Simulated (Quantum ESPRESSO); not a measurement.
# BaS (Fm-3m): potentials for phonons

Wanted: the same phonon run on BaS (Fm-3m) at several levels.

Calculated with Quantum ESPRESSO 7.5; DFT LDA, scalar-relativistic, plane waves, PseudoDojo norm-conserving pseudopotentials.

**1. The structure**

The structure is cubic, space group Fm-3m (No. 225). Conventional cell: a = 6.388 Å, b = 6.388 Å, c = 6.388 Å, α = 90.00°, β = 90.00°, γ = 90.00°. Ba has 6 S at 3.19 Å nearest. Nearest to S lie 6 Ba at 3.19 Å. Farther neighbours and most contacts between anions are not listed.

**2. A first look**

A cheap run with smearing and empty bands tells whether the crystal has a gap, which decides between fixed occupations and smearing later on.

File probe.in:

```
&control
   calculation = 'scf'
   prefix = 'x'
   outdir = './tmp'
   pseudo_dir = './pseudo'
   tprnfor = .true.
   tstress = .true.
   verbosity = 'high'
/
&system
   ibrav = 0
   nat = 2
   ntyp = 2
   ecutwfc = 57.0
   occupations = 'smearing'
   smearing = 'gaussian'
   degauss = 0.01
/
&electrons
   conv_thr = 1.0d-07
   mixing_beta = 0.7
   electron_maxstep = 100
/
ATOMIC_SPECIES
 Ba    137.3270  Ba.upf
 S      32.0600  S.upf
CELL_PARAMETERS angstrom
     0.000000000    3.193750000    3.193750000
     3.193750000    0.000000000    3.193750000
     3.193750000    3.193750000    0.000000000
ATOMIC_POSITIONS crystal
 Ba     0.000000000   0.000000000   0.000000000
 S      0.500000000   0.500000000   0.500000000
K_POINTS automatic
 6 6 6 0 0 0
```

Command:

```
OMP_NUM_THREADS=1 mpirun -n 4 pw.x -nk 4 -in probe.in > probe.out
```

The log of the run:

```text
[banners, grids, parts of the stress and lines that vanish by symmetry left out]
Program PWSCF v.7.5
     Message from routine setup:
     using ibrav=0 with symmetry is DISCOURAGED, use correct ibrav instead
[...]
kinetic-energy cutoff     =      57.0000  Ry
     charge density cutoff     =     228.0000  Ry
     scf convergence threshold =      1.0E-07
[...]
Exchange-correlation= SLA  PW   NOGX NOGC
                           (   1   4   0   0   0   0   0)
[...]
48 Sym. Ops., with inversion, found
[...]
(     0          1          0      )
                  (     0          0          1      )
[...]
( -0.0000000  1.0000000  0.0000000 )
                  ( -0.0000000  0.0000000  1.0000000 )
[...]
(     1          0         -1      )
                  (     0          0         -1      )
[...]
(  0.0000000 -1.0000000 -0.0000000 )
[...]
(    -1          1          0      )
                  (     0          1         -1      )
[...]
( -1.0000000  0.0000000 -0.0000000 )
                  ( -0.0000000  1.0000000 -0.0000000 )
[...]
number of k points=    16  Gaussian smearing, width (Ry)=  0.0100
[...]
End of self-consistent calculation
[...]
the Fermi energy is     6.5557 ev
!    total energy              =     -78.76843516 Ry
[...]
convergence has been achieved in   7 iterations
[...]
atom    1 type  1   force =     0.00000000    0.00000000   -0.00000000
     atom    2 type  2   force =    -0.00000000    0.00000000   -0.00000000
[...]
Total force =     0.000000     Total SCF correction =     0.000000
[...]
total   stress  (Ry/bohr**3)                   (kbar)     P=      -21.91
[...]
XML data file, charge density, pseudopotentials, collected wavefunctions

   JOB DONE.
```

It took 4.1 s on 4 MPI ranks of Arm Neoverse V1, shared host.

This step gave:

```yaml
volume_per_atom: 32.58 Å³
pressure: -2.191 GPa
gap_on_the_k_mesh: 1.948 eV
```

A gap of 1.9 eV opens on this mesh, so the crystal is taken as an insulator; the start stands at -2.2 GPa.

**3. Relaxing the cell and atoms**

The relaxation runs at a cutoff a fifth above that of the response, since stress converges more slowly with the basis than frequencies do. Forces and stress are brought to rest with tight thresholds.

File relax.in:

```
&control
   calculation = 'vc-relax'
   prefix = 'x'
   outdir = './tmp'
   pseudo_dir = './pseudo'
   tprnfor = .true.
   tstress = .true.
   forc_conv_thr = 2.0d-05
   etot_conv_thr = 1.0d-07
   nstep = 40
/
&system
   ibrav = 0
   nat = 2
   ntyp = 2
   ecutwfc = 68
   occupations = 'fixed'
   nbnd = 10
/
&electrons
   conv_thr = 1.0d-11
   mixing_beta = 0.7
   electron_maxstep = 100
/
&ions
/
&cell
   press_conv_thr = 0.2
/
ATOMIC_SPECIES
 Ba    137.3270  Ba.upf
 S      32.0600  S.upf
CELL_PARAMETERS angstrom
     0.000000000    3.193750000    3.193750000
     3.193750000    0.000000000    3.193750000
     3.193750000    3.193750000    0.000000000
ATOMIC_POSITIONS crystal
 Ba     0.000000000   0.000000000   0.000000000
 S      0.500000000   0.500000000   0.500000000
K_POINTS automatic
 6 6 6 0 0 0
```

Command:

```
OMP_NUM_THREADS=1 mpirun -n 4 pw.x -nk 4 -in relax.in > relax.out
```

The log of the run:

```text
[banners, grids, parts of the stress and lines that vanish by symmetry left out]
[banner, memory and clock lines left out]
Program PWSCF v.7.5

[...]
kinetic-energy cutoff     =      68.0000  Ry
     charge density cutoff     =     272.0000  Ry
     scf convergence threshold =      1.0E-11
[...]
energy convergence thresh.=      1.0E-07
     force convergence thresh. =      2.0E-05
     press convergence thresh. =      2.0E-01
     Exchange-correlation= SLA  PW   NOGX NOGC
                           (   1   4   0   0   0   0   0)
[...]
48 Sym. Ops., with inversion, found
[...]
number of k points=    16
[...]
End of self-consistent calculation
[...]
highest occupied, lowest unoccupied level (ev):     5.6375    7.5855
!    total energy              =     -78.76844127 Ry
[...]
convergence has been achieved in  10 iterations
[...]
atom    1 type  1   force =    -0.00000000    0.00000000   -0.00000000
     atom    2 type  2   force =     0.00000000    0.00000000    0.00000000
     Total force =     0.000000     Total SCF correction =     0.000000
[...]
total   stress  (Ry/bohr**3)                   (kbar)     P=      -21.91
[...]
number of bfgs steps    =   0
[...]
CELL_PARAMETERS (angstrom)
[...]
ATOMIC_POSITIONS (crystal)
Ba               0.0000000000       -0.0000000000        0.0000000000
S                0.5000000000        0.5000000000        0.5000000000
[...]
New effective cutoffs (rho, wfc):  273.80   68.49
[...]
End of self-consistent calculation
[...]
highest occupied, lowest unoccupied level (ev):     5.7458    7.6748
!    total energy              =     -78.76909366 Ry
[...]
convergence has been achieved in   8 iterations
[...]
atom    1 type  1   force =     0.00000000    0.00000000    0.00000000
     atom    2 type  2   force =    -0.00000000   -0.00000000    0.00000000
     Total force =     0.000000     Total SCF correction =     0.000000
[...]
total   stress  (Ry/bohr**3)                   (kbar)     P=      -17.28
[...]
number of bfgs steps    =   1
[...]
CELL_PARAMETERS (angstrom)
[...]
ATOMIC_POSITIONS (crystal)
Ba               0.0000000000       -0.0000000000        0.0000000000
S                0.5000000000        0.5000000000        0.5000000000
[...]
New effective cutoffs (rho, wfc):  276.90   69.26
[...]
End of self-consistent calculation
[...]
highest occupied, lowest unoccupied level (ev):     5.9116    7.8108
!    total energy              =     -78.76976626 Ry
[...]
convergence has been achieved in  11 iterations
[...]
atom    1 type  1   force =     0.00000000    0.00000000    0.00000000
     atom    2 type  2   force =     0.00000000   -0.00000000    0.00000000
     Total force =     0.000000     Total SCF correction =     0.000000
[...]
total   stress  (Ry/bohr**3)                   (kbar)     P=       -9.82
[...]
number of bfgs steps    =   2
[...]
CELL_PARAMETERS (angstrom)
[...]
ATOMIC_POSITIONS (crystal)
[...]
New effective cutoffs (rho, wfc):  280.95   70.28
[...]
End of self-consistent calculation
[...]
highest occupied, lowest unoccupied level (ev):     6.1308    7.9891
!    total energy              =     -78.77005837 Ry
[...]
convergence has been achieved in  11 iterations
[...]
atom    1 type  1   force =    -0.00000000    0.00000000    0.00000000
     atom    2 type  2   force =     0.00000000   -0.00000000   -0.00000000
     Total force =     0.000000     Total SCF correction =     0.000000
[...]
total   stress  (Ry/bohr**3)                   (kbar)     P=        0.71
[...]
number of bfgs steps    =   3
[...]
CELL_PARAMETERS (angstrom)
[...]
ATOMIC_POSITIONS (crystal)
[...]
New effective cutoffs (rho, wfc):  280.68   70.21
[...]
End of self-consistent calculation
[...]
highest occupied, lowest unoccupied level (ev):     6.1160    7.9771
!    total energy              =     -78.77005979 Ry
[...]
convergence has been achieved in   9 iterations
[...]
atom    1 type  1   force =    -0.00000000    0.00000000    0.00000000
     atom    2 type  2   force =     0.00000000    0.00000000   -0.00000000
     Total force =     0.000000     Total SCF correction =     0.000000
[...]
total   stress  (Ry/bohr**3)                   (kbar)     P=       -0.03
[...]
number of bfgs steps    =   4
[...]
small trust_radius: resetting bfgs history
[...]
CELL_PARAMETERS (angstrom)
[...]
ATOMIC_POSITIONS (crystal)
[...]
New effective cutoffs (rho, wfc):  280.68   70.21
[...]
End of self-consistent calculation
[...]
highest occupied, lowest unoccupied level (ev):     6.1161    7.9772
!    total energy              =     -78.77005979 Ry
[...]
convergence has been achieved in   3 iterations
[...]
atom    1 type  1   force =    -0.00000000    0.00000000    0.00000000
     atom    2 type  2   force =     0.00000000    0.00000000   -0.00000000
     Total force =     0.000000     Total SCF correction =     0.000000
[...]
total   stress  (Ry/bohr**3)                   (kbar)     P=       -0.02
[...]
bfgs converged in   6 scf cycles and   5 bfgs steps
[...]
End of BFGS Geometry Optimization
     Final enthalpy           =     -78.7700597884 Ry
     File ./tmp/x.bfgs deleted, as requested
[...]
CELL_PARAMETERS (angstrom)
[...]
ATOMIC_POSITIONS (crystal)
Ba               0.0000000000       -0.0000000000       -0.0000000000
S                0.5000000000        0.5000000000        0.5000000000
[...]
Final scf calculation at the relaxed structure.
[...]
kinetic-energy cutoff     =      68.0000  Ry
     charge density cutoff     =     272.0000  Ry
     scf convergence threshold =      1.0E-13
[...]
press convergence thresh. =      2.0E-01
     Exchange-correlation= SLA  PW   NOGX NOGC
                           (   1   4   0   0   0   0   0)
[...]
48 Sym. Ops., with inversion, found
[...]
number of k points=    16
[...]
c_bands:  1 eigenvalues not converged
     c_bands:  1 eigenvalues not converged
     c_bands:  1 eigenvalues not converged
[...]
End of self-consistent calculation
[...]
highest occupied, lowest unoccupied level (ev):     6.1161    7.9772
!    total energy              =     -78.77005898 Ry
[...]
convergence has been achieved in  13 iterations
[...]
atom    1 type  1   force =     0.00000000    0.00000000    0.00000000
     atom    2 type  2   force =     0.00000000   -0.00000000   -0.00000000
     Total force =     0.000000     Total SCF correction =     0.000000
[...]
total   stress  (Ry/bohr**3)                   (kbar)     P=       -0.02
[...]
XML data file, charge density, pseudopotentials, collected wavefunctions
```

The job ended after 25 s (4 MPI ranks).

Relaxation path:

| step | energy less that of the first step (eV) | largest force (eV/Å) | pressure (GPa) | volume (Å³) |
| --- | --- | --- | --- | --- |
| 1 | 0.0000 | 0.0000 | -2.19 | 65.15 |
| 2 | -0.0089 | 0.0000 | -1.73 | 64.43 |
| 3 | -0.0180 | 0.0000 | -0.98 | 63.35 |
| 4 | -0.0220 | 0.0000 | 0.07 | 61.98 |
| 5 | -0.0220 | 0.0000 | 0.00 | 62.08 |
| 6 | -0.0220 | 0.0000 | 0.00 | 62.07 |
| 7 | -0.0220 | 0.0000 | 0.00 | 62.07 |

| conventional cell, symmetrised | before | after | change |
| --- | --- | --- | --- |
| a (Å) | 6.388 | 6.285 | -1.6 % |
| b (Å) | 6.388 | 6.285 | -1.6 % |
| c (Å) | 6.388 | 6.285 | -1.6 % |
| volume (Å³/atom) | 32.58 | 31.04 | -4.7 % |

Final coordinates:

```
Ba S
1.0
     0.00000    3.14263    3.14263
     3.14263    0.00000    3.14263
     3.14263    3.14263    0.00000
Ba S
1 1
Direct
  0.00000 0.00000 0.00000
  0.50000 0.50000 0.50000
```

The last row of the table of steps is pw.x's closing run on a basis chosen anew for the final cell, so its energy can jump.

This step gave:

- volume per atom: 31.04 Å³
- pressure: -0.002 GPa
- gap on the k-mesh: 1.861 eV

The volume changes by -4.7 % from the cell with which this run began.

**4. Ground state**

Perturbation theory inherits every error of the wavefunctions, so the threshold is set near the limit of the arithmetic. With a gap, occupations are fixed, which also allows the response to an electric field.

File scf.in:

```
&control
   calculation = 'scf'
   prefix = 'x'
   outdir = './tmp'
   pseudo_dir = './pseudo'
   tprnfor = .true.
   tstress = .true.
/
&system
   ibrav = 0
   nat = 2
   ntyp = 2
   ecutwfc = 57.0
   occupations = 'fixed'
   nbnd = 10
/
&electrons
   conv_thr = 1.0d-12
   mixing_beta = 0.7
   electron_maxstep = 100
/
ATOMIC_SPECIES
 Ba    137.3270  Ba.upf
 S      32.0600  S.upf
CELL_PARAMETERS angstrom
     0.000000000    3.142634819    3.142634819
     3.142634819    0.000000000    3.142634819
     3.142634819    3.142634819    0.000000000
ATOMIC_POSITIONS crystal
 Ba     0.000000000   0.000000000   0.000000000
 S      0.500000000   0.500000000   0.500000000
K_POINTS automatic
 6 6 6 0 0 0
```

Command:

```
OMP_NUM_THREADS=1 mpirun -n 4 pw.x -nk 4 -in scf.in > scf.out
```

The log of the run:

```text
[banners, grids, parts of the stress and lines that vanish by symmetry left out]
[banner, memory and clock lines left out]
Program PWSCF v.7.5

[...]
kinetic-energy cutoff     =      57.0000  Ry
     charge density cutoff     =     228.0000  Ry
     scf convergence threshold =      1.0E-12
[...]
Exchange-correlation= SLA  PW   NOGX NOGC
                           (   1   4   0   0   0   0   0)
[...]
48 Sym. Ops., with inversion, found
[...]
number of k points=    16
[...]
End of self-consistent calculation
[...]
highest occupied, lowest unoccupied level (ev):     6.1161    7.9772
!    total energy              =     -78.77005279 Ry
[...]
convergence has been achieved in  12 iterations
[...]
atom    1 type  1   force =    -0.00000000    0.00000000    0.00000000
     atom    2 type  2   force =     0.00000000    0.00000000   -0.00000000
     Total force =     0.000000     Total SCF correction =     0.000000
[...]
total   stress  (Ry/bohr**3)                   (kbar)     P=       -0.04
[...]
XML data file, charge density, pseudopotentials, collected wavefunctions
```

Elapsed: 5 s, on 4 MPI ranks.

Read from the output:

* pressure: -0.004 GPa

The cell stands at -0.004 GPa, close enough for phonons.

[end of part 1 of 3]

[Host names and launcher messages were left out of these logs when they were recorded.]

[Logs are printed without paths, hosts, clocks, repeated set-up lines and the standing remarks that a program may print on its own settings, such as how far it seeks lower states.]

[Hosts, paths, dates, database ids (printed as entryN), source tags and the programs' standing remarks are cut or masked in the printed files.]
